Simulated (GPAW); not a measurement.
An input for GPAW 26.7.0 (CaGaSiH (P3m1)):

```python
import json
import numpy as np
from gpaw.mpi import world
from gpaw.response.g0w0 import G0W0

gw = G0W0('full.gpw',
    filename='gw',
    kpts=[0, 1, 4],
    bands=(7, 11),
    ecut=78,
    nbands=107,
    integrate_gamma='WS',
    ppa=True)
gw.calculate()
res = {mode: {k: v for k, v in r.items() if k != 'sigma_eskwn'}
       for mode, r in gw.all_results.items()}

if world.rank == 0:
    with open('result.json', 'w') as f:
        json.dump(res, f, default=lambda x: x.tolist())
```

```sh
mpirun -n 4 gpaw python run.py
```

The stored states that it reads are on a 3×3×2 mesh. The structure is trigonal, space group P3m1 (No. 156). The conventional cell has a = 4.091 Å, b = 4.091 Å, c = 4.763 Å, α = 90.00°, β = 90.00°, γ = 120.00°. Ca has 3 H at 2.39 Å and 3 Si at 3.14 Å and 3 Ga at 3.17 Å nearest. Nearest to Ga lie 1 H at 1.75 Å and 3 Si at 2.43 Å. Nearest to Si lie 3 Ga at 2.43 Å and 3 Ca at 3.14 Å. H has 1 Ga at 1.75 Å and 3 Ca at 2.39 Å nearest. Farther neighbours are not listed.

Q: Estimate wall time and host memory on 4 MPI ranks of Arm Neoverse V1, shared host.

It took 15 s; on shared hardware allow 7.6 s to 30 s. Peak host memory was 1.3 GiB.

The screening grows as filled bands × empty bands × pairs of k points, times the square of the screening basis for the matrix.

[Paths, hosts, dates, memory and timing lines, banners, echoed tables and standing remarks are left out of the program output.]

[Logs are printed without paths, hosts, clocks, repeated set-up lines and the standing remarks that a program may print on its own settings, such as how far it seeks lower states.]

[Runs of the session that timed out or met a known fault of the program may be left out.]

[Hosts, paths, dates, database ids (printed as entryN), source tags and the programs' standing remarks are cut or masked in the printed files.]
